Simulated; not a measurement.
BP (F-43m): least direct gap against volume

The cell of BP (F-43m) is scaled evenly and the response computed anew at each volume, on one mesh.

Symmetry: F-43m, No. 216, cubic system. Conventional cell: a = 4.538 Å, b = 4.538 Å, c = 4.538 Å, α = 90.00°, β = 90.00°, γ = 90.00°. P on site c has 4 B at 1.97 Å as nearest neighbours. Around B on site a lie 4 P at 1.97 Å.

Method: PBE, independent particles, k-mesh 8×8×8 with interpolation inside its cells, Gaussian parameter 0.1 eV.

Launch of the response step: `dft run input.yaml --threads 4 --pin off --max-ram 8192MiB --backend cpu --events-out ev --progress --plain --runs-dir out`. The series took 32 s in all, on 4 threads of AMD EPYC (Zen 3), on a shared host.

```
V/V₀  V (Å³, primitive cell)  least direct gap (eV)
0.94                   21.96                      ?
0.96                   22.43                 3.4674
0.98                   22.90                 3.4347
1.00                   23.36                 3.4039
1.02                   23.83                 3.3753
1.04                   24.30                 3.3490
1.06                   24.77                 3.3242
```

For small changes the quantity should be close to linear in ln V.

Working, on the rows shown:

| x = ln(V/V₀) | y = least direct gap |
| --- | --- |
| -0.040822 | 3.4674 |
| -0.0202027 | 3.4347 |
| 0 | 3.4039 |
| 0.0198026 | 3.3753 |
| 0.0392207 | 3.349 |
| 0.0582689 | 3.3242 |

Means: x̄ = 0.0093779, ȳ = 3.3924. Σ(x − x̄)(y − ȳ) = -0.009932, Σ(x − x̄)² = 0.006873. Slope = -0.009932 / 0.006873 = -1.445; intercept = ȳ − slope · x̄ = 3.406. The line misses the rows shown by at most 0.0024 eV.

Task: Fill in the last column of the withheld row.

Result: At x = -0.061875 the line gives y = 3.4954 eV. The run gave 3.5036 eV, so the extrapolation is off by 0.0082 eV, 5 % of the range in the table.

Between the rows on either side of x = 0 the slope is (3.3753 − 3.4347) / (0.019803 − (-0.020203)) = -1.485. That is a volume deformation potential of -1.5 eV: the least direct gap on this mesh widens by 15 meV for each per cent of compression. PBE gaps are as a rule too small.

[Logs are printed without paths, hosts, clocks, repeated set-up lines and the standing remarks that a program may print on its own settings, such as how far it seeks lower states.]
